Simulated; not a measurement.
# Charge state +2 of Nb_Al in AlN (F-43m)

How does the lattice of AlN (F-43m) respond to Nb_Al at charge +2, and which states lie at the filling edge? The model is a cell of 54 host atoms with 1 Al taken out and 1 Nb put in.

Method: plane-wave PAW DFT, r2SCAN; relaxation and single points of a defect supercell at fixed charge in a uniform background.

### 1. The starting structure

The cell holds 54 atoms: 26 Al, 27 N and 1 Nb. Cell: a = 9.269 Å, b = 9.269 Å, c = 9.269 Å, α = 60.0°, β = 60.0°, γ = 60.0°. It derives from AlN (space group F-43m). Nearest the centre at fractional (0.333, 0.667, 0.667): Nb35 at 0.00 Å, N34 at 1.89 Å, N30 at 1.89 Å, N18 at 1.89 Å, N36 at 1.89 Å, Al23 at 3.09 Å, Al31 at 3.09 Å, Al5 at 3.09 Å. The cell carries charge +2.

As a file:

```xyz
54
Lattice="0.0000 6.5542 6.5542 6.5542 0.0000 6.5542 6.5542 6.5542 0.0000" Properties=species:S:1:pos:R:3 pbc="T T T"
Al    0.0000    0.0000    0.0000
N     1.0924    1.0924    1.0924
Al    2.1847    2.1847    0.0000
N     3.2771    3.2771    1.0924
Al    4.3695    4.3695    0.0000
N     5.4618    5.4618    1.0924
Al    2.1847    0.0000    2.1847
N     3.2771    1.0924    3.2771
Al    4.3695    2.1847    2.1847
N     5.4618    3.2771    3.2771
Al    6.5542    4.3695    2.1847
N     7.6466    5.4618    3.2771
Al    4.3695    0.0000    4.3695
N     5.4618    1.0924    5.4618
Al    6.5542    2.1847    4.3695
N     7.6466    3.2771    5.4618
Al    8.7389    4.3695    4.3695
N     9.8313    5.4618    5.4618
Al    0.0000    2.1847    2.1847
N     1.0924    3.2771    3.2771
Al    2.1847    4.3695    2.1847
N     3.2771    5.4618    3.2771
Al    4.3695    6.5542    2.1847
N     5.4618    7.6466    3.2771
Al    2.1847    2.1847    4.3695
N     3.2771    3.2771    5.4618
Al    4.3695    4.3695    4.3695
N     5.4618    5.4618    5.4618
Al    6.5542    6.5542    4.3695
N     7.6466    7.6466    5.4618
Al    4.3695    2.1847    6.5542
N     5.4618    3.2771    7.6466
Al    6.5542    4.3695    6.5542
N     7.6466    5.4618    7.6466
Nb    8.7389    6.5542    6.5542
N     9.8313    7.6466    7.6466
Al    0.0000    4.3695    4.3695
N     1.0924    5.4618    5.4618
Al    2.1847    6.5542    4.3695
N     3.2771    7.6466    5.4618
Al    4.3695    8.7389    4.3695
N     5.4618    9.8313    5.4618
Al    2.1847    4.3695    6.5542
N     3.2771    5.4618    7.6466
Al    4.3695    6.5542    6.5542
N     5.4618    7.6466    7.6466
Al    6.5542    8.7389    6.5542
N     7.6466    9.8313    7.6466
Al    4.3695    4.3695    8.7389
N     5.4618    5.4618    9.8313
Al    6.5542    6.5542    8.7389
N     7.6466    7.6466    9.8313
Al    8.7389    8.7389    8.7389
N     9.8313    9.8313    9.8313
```

Known beforehand: the electronic dielectric constant, 4.64, and the static one, 8.51, computed on the host (DFPT, PBEsol, on the r2SCAN cell), and a cell off the functional's own equilibrium shifts the ionic part.

The cell's shortest repeat is 9.3 Å.

### 2. Geometry, r2SCAN

Each atom starts 0.05 Å or so off its site in a random direction: a symmetric start keeps its symmetry, and would miss off-centre moves and Jahn–Teller distortions. Forces are taken at one point at (¼, ¼, ¼). The cell holds 2 electrons fewer than the neutral one, with a uniform background that keeps it neutral on the whole.

qp2.relax/input.yaml

```yaml
crystal:
  lattice:
    - [0.0, 6.55418986, 6.55418986]
    - [6.55418986, 0.0, 6.55418986]
    - [6.55418986, 6.55418986, 0.0]
  atoms:
    - { symbol: Al, position: [0.0, 0.0, 0.0] }
    - { symbol: "N", position: [0.08333333, 0.08333333, 0.08333333] }
    - { symbol: Al, position: [0.0, 0.0, 0.33333333] }
    - { symbol: "N", position: [0.08333333, 0.08333333, 0.41666667] }
    - { symbol: Al, position: [0.0, 0.0, 0.66666667] }
    - { symbol: "N", position: [0.08333333, 0.08333333, 0.75] }
    - { symbol: Al, position: [0.0, 0.33333333, 0.0] }
    - { symbol: "N", position: [0.08333333, 0.41666667, 0.08333333] }
    - { symbol: Al, position: [0.0, 0.33333333, 0.33333333] }
    - { symbol: "N", position: [0.08333333, 0.41666667, 0.41666667] }
    - { symbol: Al, position: [0.0, 0.33333333, 0.66666667] }
    - { symbol: "N", position: [0.08333333, 0.41666667, 0.75] }
    - { symbol: Al, position: [0.0, 0.66666667, 0.0] }
    - { symbol: "N", position: [0.08333333, 0.75, 0.08333333] }
    - { symbol: Al, position: [0.0, 0.66666667, 0.33333333] }
    - { symbol: "N", position: [0.08333333, 0.75, 0.41666667] }
    - { symbol: Al, position: [0.0, 0.66666667, 0.66666667] }
    - { symbol: "N", position: [0.08333333, 0.75, 0.75] }
    - { symbol: Al, position: [0.33333333, 0.0, 0.0] }
    - { symbol: "N", position: [0.41666667, 0.08333333, 0.08333333] }
    - { symbol: Al, position: [0.33333333, 0.0, 0.33333333] }
    - { symbol: "N", position: [0.41666667, 0.08333333, 0.41666667] }
    - { symbol: Al, position: [0.33333333, 0.0, 0.66666667] }
    - { symbol: "N", position: [0.41666667, 0.08333333, 0.75] }
    - { symbol: Al, position: [0.33333333, 0.33333333, 0.0] }
    - { symbol: "N", position: [0.41666667, 0.41666667, 0.08333333] }
    - { symbol: Al, position: [0.33333333, 0.33333333, 0.33333333] }
    - { symbol: "N", position: [0.41666667, 0.41666667, 0.41666667] }
    - { symbol: Al, position: [0.33333333, 0.33333333, 0.66666667] }
    - { symbol: "N", position: [0.41666667, 0.41666667, 0.75] }
    - { symbol: Al, position: [0.33333333, 0.66666667, 0.0] }
    - { symbol: "N", position: [0.41666667, 0.75, 0.08333333] }
    - { symbol: Al, position: [0.33333333, 0.66666667, 0.33333333] }
    - { symbol: "N", position: [0.41666667, 0.75, 0.41666667] }
    - { symbol: Nb, position: [0.33333333, 0.66666667, 0.66666667] }
    - { symbol: "N", position: [0.41666667, 0.75, 0.75] }
    - { symbol: Al, position: [0.66666667, 0.0, 0.0] }
    - { symbol: "N", position: [0.75, 0.08333333, 0.08333333] }
    - { symbol: Al, position: [0.66666667, 0.0, 0.33333333] }
    - { symbol: "N", position: [0.75, 0.08333333, 0.41666667] }
    - { symbol: Al, position: [0.66666667, 0.0, 0.66666667] }
    - { symbol: "N", position: [0.75, 0.08333333, 0.75] }
    - { symbol: Al, position: [0.66666667, 0.33333333, 0.0] }
    - { symbol: "N", position: [0.75, 0.41666667, 0.08333333] }
    - { symbol: Al, position: [0.66666667, 0.33333333, 0.33333333] }
    - { symbol: "N", position: [0.75, 0.41666667, 0.41666667] }
    - { symbol: Al, position: [0.66666667, 0.33333333, 0.66666667] }
    - { symbol: "N", position: [0.75, 0.41666667, 0.75] }
    - { symbol: Al, position: [0.66666667, 0.66666667, 0.0] }
    - { symbol: "N", position: [0.75, 0.75, 0.08333333] }
    - { symbol: Al, position: [0.66666667, 0.66666667, 0.33333333] }
    - { symbol: "N", position: [0.75, 0.75, 0.41666667] }
    - { symbol: Al, position: [0.66666667, 0.66666667, 0.66666667] }
    - { symbol: "N", position: [0.75, 0.75, 0.75] }
  host:
    repeats: [3, 3, 3]
    atoms:
      - { symbol: Al, position: [0.0, 0.0, 0.0] }
      - { symbol: "N", position: [0.25, 0.25, 0.25] }
total_charge: 2
basis:
  ecutwfc: 500
  xc_grid: 2
hamiltonian:
  xc: r2scan
  pseudopotentials: { kind: paw, paw: { folder: soft_1 } }
kpoints:
  mp_grid: { grid: [1, 1, 1], shift: [0.25, 0.25, 0.25] }
scf:
  occupations: { method: fixed }
  max_iter: 80
output:
  forces: true
  charged_corrections:
    epsilon: 4.64
    static_epsilon: 8.51
    defect_position: [0.333333, 0.666667, 0.666667]
relax:
  f_tol: 0.02
  max_steps: 80
  random_displacement: { amplitude: 0.05, seed: 3544 }
checkpoint:
  write: "../qp2.relax.run"
  compress: false
  write_wavefunctions: true
  write_every: 100000
```

Command:

```sh
dft run input.yaml --threads 4 --pin off --max-ram 7536MiB --backend cpu --events-out ev --progress --plain --runs-dir out
```

Numbers of over 12 decimals in the logs are rounded to 6 here.

What it wrote:

```text
[... repeated set-up lines and file paths are left out, and long positions are rounded to six places ...]
Engine: dft, aarch64-unknown-linux-gnu
Pseudopotentials: kind: paw
Pseudopotential: Al, paw, valence charge 3, recommended cutoff 500 eV (meta_gga), soft_1/Al.paw
Pseudopotential: N, paw, valence charge 5, recommended cutoff 500 eV (meta_gga), soft_1/N.paw
Pseudopotential: Nb, paw, valence charge 13, recommended cutoff 500 eV (meta_gga), soft_1/Nb.paw
Functional definition: r2SCAN
  parameter k0 = 0.174
  parameter k1 = 0.065
  parameter a1 = 4.9479
  exchange = r2scan_x(k0 = k0, k1 = k1, a1 = a1)
  correlation = r2scan_c
Crystal: 54 atoms, lattice volume = 563.102 Å³
Basis set: ecut = 500 eV, 14331 PW (Γ), exchange–correlation on 144×144×144 points (8 copies of the dense FFT grid, shifted against one another)
Bands: 166, of which v1, the nominal top of the filled ones, is band 112 counted from 1 (111 counted from 0)
Symmetry: 1 space group operations
k-points: 1
Non-local potential: Al, projectors of the file, l = 0: 2, l = 1: 2, l = 2: 1
Non-local potential: N, projectors of the file, l = 0: 2, l = 1: 2, l = 2: 1
Non-local potential: Nb, projectors of the file, l = 0: 3, l = 1: 2, l = 2: 2, l = 3: 1
PAW form: soft (Blöchl's): semilocal exchange-correlation on the pseudo side does not see the compensation charge
PAW frozen core: Al, regenerated for the run's functional (the file was generated under x = pbe(κ = 0.804, μ = 0.219515), c = pbe(β = 0.066725))
PAW frozen core: N, regenerated for the run's functional (the file was generated under x = pbe(κ = 0.804, μ = 0.219515), c = pbe(β = 0.066725))
PAW frozen core: Nb, regenerated for the run's functional (the file was generated under x = pbe(κ = 0.804, μ = 0.219515), c = pbe(β = 0.066725))
PAW one-centre angular grid: Al, 302 points (default); XC on 160 Gauss nodes
PAW one-centre angular grid: N, 302 points (default); XC on 160 Gauss nodes
PAW one-centre angular grid: Nb, 590 points (default); XC on 160 Gauss nodes
Initial density: superposition of atomic densities (chi_scale 0.1, normalization cell, long waves kept (reshape's long-wave potential 0.21 eV rms))
Initial wavefunctions: pseudopotential atomic-orbital guess
Functional: x = r2scan, c = r2scan; τ floored in thin density (d = 2e-4 eV/Å³)
SCF iter   1: F=—  HF=-29137.049755 eV  |F-HF|=—  |Δ(HF+E_count)|=         —  Δρ=1.45e-1  dr2=1.46e2  dr2_τ=1.59e1  ethr=3.10e-3  ⟨swp⟩=4.0  Hψ=538  notcnv=0  defer=52
preconditioner: auto → Resta (q_TF=auto, 2.340 Å⁻¹)  ε∞=3.4  [insulator: Δε(μ)=4.307 eV  Ē_g=14.908 eV  n_scr=112 (ndim 8)  ℏωp=23.0 eV  f_vac=0.000  ε∞_Penn≈3.4]
SCF iter   2: F=—  HF=-29100.489876 eV  |F-HF|=—  |Δ(HF+E_count)|=    3.66e1  Δρ=4.96e-2  dr2=1.08e1  dr2_τ=3.63e0  ethr=3.10e-3  ⟨swp⟩=3.0  Hψ=324  notcnv=0  defer=52
SCF iter   3: F=—  HF=-29102.830856 eV  |F-HF|=—  |Δ(HF+E_count)|=    2.34e0  Δρ=2.64e-2  dr2=2.83e0  dr2_τ=2.56e-1  ethr=3.10e-3  ⟨swp⟩=3.0  Hψ=224  notcnv=0  defer=52
SCF iter   4: F=—  HF=-29103.236030 eV  |F-HF|=—  |Δ(HF+E_count)|=   4.05e-1  Δρ=1.09e-2  dr2=8.33e-1  dr2_τ=1.69e-1  ethr=1.26e-3  ⟨swp⟩=3.0  Hψ=229  notcnv=0  defer=52
SCF iter   5: F=—  HF=-29103.122976 eV  |F-HF|=—  |Δ(HF+E_count)|=   1.13e-1  Δρ=1.74e-3  dr2=1.15e-2  dr2_τ=2.65e-3  ethr=3.72e-4  ⟨swp⟩=3.0  Hψ=229  notcnv=0  defer=52
SCF iter   6: F=—  HF=-29103.125654 eV  |F-HF|=—  |Δ(HF+E_count)|=   2.68e-3  Δρ=5.84e-4  dr2=1.42e-3  dr2_τ=1.62e-4  ethr=5.15e-6  ⟨swp⟩=2.0  Hψ=281  notcnv=0  defer=52
SCF iter   7: F=—  HF=-29103.126062 eV  |F-HF|=—  |Δ(HF+E_count)|=   4.08e-4  Δρ=1.78e-4  dr2=1.80e-4  dr2_τ=2.73e-5  ethr=6.33e-7  ⟨swp⟩=2.0  Hψ=224  notcnv=0  defer=52
SCF iter   8: F=—  HF=-29103.126043 eV  |F-HF|=—  |Δ(HF+E_count)|=   1.89e-5  Δρ=5.02e-5  dr2=1.25e-5  dr2_τ=2.01e-6  ethr=8.02e-8  ⟨swp⟩=2.0  Hψ=225  notcnv=0  defer=52
SCF iter   9: F=-29103.126043 eV  HF=-29103.126044 eV  |F-HF|=2.67e-7  |Δ(HF+E_count)|=   5.29e-7  Δρ=1.32e-5  dr2=8.49e-7  dr2_τ=1.18e-7  ethr=4.46e-9  ⟨swp⟩=4.0  Hψ=418  notcnv=0
SCF 1 converged in 9 iterations: F = -29103.126043 eV  dr2 = 8.49e-7
  greatest PAW one-centre occupation: 1.001 electrons in one spin orbital (limit 2), on the Nb atom at site 34 (counted from 0), in its partial waves of l = 0
relax step   1: F+E_penalty+E_count = -29103.12604332 eV  Δ(F+E_penalty+E_count) = +0.000e0 eV  max|allowed force component| = 2.555e0 eV/Å  Δτ_max = 0.0000 Å  (9 SCF iters, dr2 threshold 1.00e-5 eV, accepted)
[... the SCF cycles and remarks between the steps are left out from here to the last step ...]
relax step   2: F+E_penalty+E_count = -29105.16627906 eV  Δ(F+E_penalty+E_count) = -2.040e0 eV  max|allowed force component| = 1.237e0 eV/Å  Δτ_max = 0.0818 Å  (6 SCF iters, dr2 threshold 1.00e-4 eV, accepted)
relax step   3: F+E_penalty+E_count = -29105.67201042 eV  Δ(F+E_penalty+E_count) = -5.057e-1 eV  max|allowed force component| = 2.033e-1 eV/Å  Δτ_max = 0.0528 Å  (6 SCF iters, dr2 threshold 9.57e-5 eV, accepted)
relax step   4: F+E_penalty+E_count = -29105.66938896 eV  Δ(F+E_penalty+E_count) = +2.621e-3 eV  max|allowed force component| = 2.507e-1 eV/Å  Δτ_max = 0.0296 Å  (6 SCF iters, dr2 threshold 2.58e-6 eV, rejected (line search))
relax step   5: F+E_penalty+E_count = -29105.67920708 eV  Δ(F+E_penalty+E_count) = -7.197e-3 eV  max|allowed force component| = 3.083e-2 eV/Å  Δτ_max = 0.0112 Å  (7 SCF iters, accepted)
relax step   6: F+E_penalty+E_count = -29105.67910714 eV  Δ(F+E_penalty+E_count) = +9.994e-5 eV  max|allowed force component| = 4.397e-2 eV/Å  Δτ_max = 0.0024 Å  (6 SCF iters, rejected (line search))
SCF iter   1: F=—  HF=-29105.679666 eV  |F-HF|=—  |Δ(HF+E_count)|=         —  Δρ=2.10e-4  dr2=2.24e-4  dr2_τ=9.19e-4  ethr=1.19e-6  ⟨swp⟩=4.0  Hψ=327  notcnv=0  defer=52
SCF iter   2: F=—  HF=-29105.679755 eV  |F-HF|=—  |Δ(HF+E_count)|=   8.88e-5  Δρ=1.16e-4  dr2=6.45e-5  dr2_τ=2.60e-6  ethr=1.00e-7  ⟨swp⟩=2.0  Hψ=246  notcnv=0  defer=50
SCF iter   3: F=—  HF=-29105.679500 eV  |F-HF|=—  |Δ(HF+E_count)|=   2.55e-4  Δρ=4.41e-5  dr2=1.35e-5  dr2_τ=2.47e-6  ethr=2.88e-8  ⟨swp⟩=2.0  Hψ=228  notcnv=0  defer=49
SCF iter   4: F=—  HF=-29105.679498 eV  |F-HF|=—  |Δ(HF+E_count)|=   2.08e-6  Δρ=1.25e-5  dr2=5.37e-7  dr2_τ=6.30e-8  ethr=6.03e-9  ⟨swp⟩=2.0  Hψ=210  notcnv=0  defer=49
SCF iter   5: F=—  HF=-29105.679498 eV  |F-HF|=—  |Δ(HF+E_count)|=   2.33e-7  Δρ=4.99e-6  dr2=1.51e-7  dr2_τ=2.25e-8  ethr=4.46e-11  ⟨swp⟩=4.0  Hψ=468  notcnv=0
SCF iter   6: F=-29105.679498 eV  HF=-29105.679498 eV  |F-HF|=7.40e-9  |Δ(HF+E_count)|=   4.83e-9  Δρ=1.41e-6  dr2=1.45e-8  dr2_τ=2.58e-9  ethr=4.46e-11  ⟨swp⟩=4.0  Hψ=396  notcnv=0
SCF 7 converged in 6 iterations: F = -29105.679498 eV  dr2 = 1.45e-8
relax step   7: F+E_penalty+E_count = -29105.67949777 eV  Δ(F+E_penalty+E_count) = -2.907e-4 eV  max|allowed force component| = 4.115e-3 eV/Å  Δτ_max = 0.0012 Å  (6 SCF iters, accepted)
NSCF: frozen V_eff on 1 k-points
the band table was solved once a step of the walk had ended and its energy, with any forces and stress, was formed, with the checks that follow a solve (983 applications of the Hamiltonian). They found nothing against the state; [...]
iter 1 solved again at ethr=6.47e-12 eV; its pass at ethr=3.10e-3 eV (dr2=1.45e-8 eV) is discarded
SCF iter   1: F=—  HF=-29105.679498 eV  |F-HF|=—  |Δ(HF+E_count)|=         —  Δρ=1.41e-6  dr2=1.45e-8  dr2_τ=2.58e-9  ethr=6.47e-12  ⟨swp⟩=1.0  Hψ=461  notcnv=0
SCF iter   2: F=-29105.679498 eV  HF=-29105.679498 eV  |F-HF|=1.75e-10  |Δ(HF+E_count)|=   1.52e-9  Δρ=6.28e-7  dr2=2.66e-9  dr2_τ=4.53e-10  ethr=6.47e-12  ⟨swp⟩=3.0  Hψ=367  notcnv=0
SCF 8 converged in 2 iterations: F = -29105.679498 eV  dr2 = 2.66e-9
NSCF: frozen V_eff on 1 k-points
the band table was solved once a step of the walk had ended and its energy, with any forces and stress, was formed, with the checks that follow a solve (640 applications of the Hamiltonian). They found nothing against the state; [...]
SCF converged after 2 iterations
Free energy (F): -29105.679498 eV
Harris-Foulkes:  -29105.679498 eV  (|F-HF|=1.75e-10)
Internal energy: -29105.679498 eV  (E = F + TS)
E sigma→0 (E₀):  -29105.679498 eV
Fermi energy:    7.121646 eV
--- Per-component energies (eV) ---
  E_band       = 147.837965
  E_kinetic    = 4590.526074
  E_local      = -7026.087625  (includes V_loc(G=0)·N_el)
  E_nonlocal   = 1255.541084
  E_hartree    = 2636.225342
  E_xc         = -2705.849372
  E_vxc        = -3346.684545  (∫ρ·V_xc dr)
  E_paw        = -18956.914387  (= ΣΔE_a)
  E_vpaw       = -778.590356  (= ΣTr[D̂ρ^β])
  E_aug_tail   = -0.000185  (compensation charges beyond the density's cutoff)
  E_vtau       = 180.682681  (kinetic-family band-sum trace: ∫τ·v_τ [+ j·A + Jᵃ·Aᵃ] dr)
  E_ewald      = -8896.566940
  E_core_change = -2.553490  (= ΣΔE_core)
  E_smearing   = -0.000000  (= −TS)
  E_closure    = -0.000000  (closes the sum)
  E_deformation_potential = 35.180598  (in the stress; not in F)
  Σ components = -29105.679498   (vs F -29105.679498, Δ=0.00e0)
--- Forces (eV/Å), atoms counted from 1 ---
  atom   1  Al     0.00090876    -0.00072215     0.00058521
  atom   2  N      0.00078548     0.00056150     0.00049757
  [... 2 atoms left out ...]
  atom   5  Al     0.00199042    -0.00193219     0.00406832
  [... 7 atoms left out ...]
  atom  13  Al     0.00196841     0.00154318    -0.00159380
  [... 4 atoms left out ...]
  atom  18  N     -0.00344959     0.00238654     0.00280365
  [... 4 atoms left out ...]
  atom  23  Al    -0.00032170    -0.00039149     0.00051293
  [... 6 atoms left out ...]
  atom  30  N      0.00044248    -0.00189076     0.00074607
  atom  31  Al     0.00188502    -0.00008293    -0.00196958
  [... 2 atoms left out ...]
  atom  34  N     -0.00001583    -0.00142042    -0.00073196
  atom  35  Nb     0.00405274     0.00327360     0.00096816
  atom  36  N      0.00041707    -0.00422222    -0.00188807
  [... 16 atoms left out ...]
  atom  53  Al    -0.00184562     0.00114114     0.00052746
  [... 1 atom left out ...]
  max |Σ_I F_I| component: 3.53e-2 eV/Å
--- Charged-cell corrections in eV (Makov–Payne, q = +2.000 e, ε = 8.510) ---
  F (periodic)     = -29105.679498  (uncorrected; the corrections below are reported, never added to it)
  E_corr1          = +1.183667  (monopole, q²α_M/2εL)
  F Makov-Payne    = -29104.495831  (F + E_corr1; no measured alignment; for a localised charge, not one spread in a band: unchecked)
  no potential alignment in this run, which stands beside a crystal: run the host's input off dft write-host-input, and read the two finished runs by dft place-levels (neither reads a slab, a wire or a sheet, whose cell leaves a vacuum)
--- Band table (eV) ---
  k-point 0: bands = ["-49.0924", "-24.6733", "-24.6563", "-24.6560", [... 158 left out ...] "18.3022", "18.4696", "18.4701", "18.5765"]
--- Relaxed structure (7 steps of the walk, 5 accepted, 0 SCFs on fresh bases) ---
  F+E_penalty+E_count = -29105.67949777 eV   max|allowed force component| = 4.115e-3 eV/Å
  atoms:
    - { symbol: Al, position: [-0.000787, -6.314312241514095e-5, 0.000603] }
    - { symbol: N, position: [0.083867, 0.082536, 0.083188] }
    [... 2 atoms left out ...]
    - { symbol: Al, position: [-0.004270, 0.007985, 0.664240] }
    [... 7 atoms left out ...]
    - { symbol: Al, position: [-0.004241, 0.663585, 0.008636] }
    [... 4 atoms left out ...]
    - { symbol: N, position: [0.076986, 0.751818, 0.752463] }
    [... 4 atoms left out ...]
    - { symbol: Al, position: [0.331203, 0.007186, 0.664067] }
    [... 6 atoms left out ...]
    - { symbol: N, position: [0.419603, 0.409231, 0.752447] }
    - { symbol: Al, position: [0.331240, 0.663397, 0.007836] }
    [... 2 atoms left out ...]
    - { symbol: N, position: [0.419601, 0.751782, 0.409893] }
    - { symbol: Nb, position: [0.332644, 0.664869, 0.665517] }
    - { symbol: N, position: [0.418091, 0.750242, 0.750917] }
    [... 16 atoms left out ...]
    - { symbol: Al, position: [0.674993, 0.663425, 0.664049] }
    [... 1 atom left out ...]
```

It took 63 s on 4 threads of Arm Neoverse V1, shared host; peak memory 1.2 GiB; 4 min of CPU time.

Relaxation path:

```tsv
step	energy less that of the first step (eV)	largest force component (eV/Å)
1	0.0000	2.5548
2	-2.0402	1.2371
3	-2.5460	0.2033
4	-2.5433	0.2507
5	-2.5532	0.0308
6	-2.5531	0.0440
7	-2.5535	0.0041
```

Relaxation steps 4, 6 were tried and not accepted.

The atoms that moved most (Å, from the sites as typed, ahead of the random displacement, the mean shift of all atoms taken out):

```tsv
atom	dx	dy	dz	length
Al33	-0.047	-0.047	-0.028	0.072
Al17	-0.027	-0.047	-0.047	0.072
Al29	-0.047	-0.027	-0.047	0.072
Al5	0.044	-0.044	0.029	0.069
Al21	0.029	-0.044	0.044	0.068
Al13	0.044	0.029	-0.044	0.068
Al25	0.029	0.044	-0.044	0.068
Al47	-0.043	0.044	0.029	0.068
```

The largest force component ends at 0.0041 eV/Å, within the tolerance of 0.02 eV/Å. The energy fell by 2.55 eV, counted from the randomly displaced start.

Neighbours of Nb35 at the end:

```tsv
atom	distance (Å)
N34	1.935
N30	1.935
N18	1.935
N36	1.939
Al17	3.140
Al29	3.140
Al33	3.140
Al13	3.152
Al5	3.152
Al21	3.152
Al25	3.152
Al51	3.152
Al47	3.152
Al23	3.160
Al31	3.160
Al53	3.160
```

[end of part 1 of 2]

[Logs are printed without paths, hosts, clocks, repeated set-up lines and the standing remarks that a program may print on its own settings, such as how far it seeks lower states.]

[Hosts, paths, dates, database ids (printed as entryN), source tags and the programs' standing remarks are cut or masked in the printed files.]

[A defect's name tells the site on which it was built; relaxed atoms can leave that site.]

[For some hosts the program warned that the k-mesh of the response run may be too coarse for force constants and the static dielectric constant; such warnings are not shown here.]
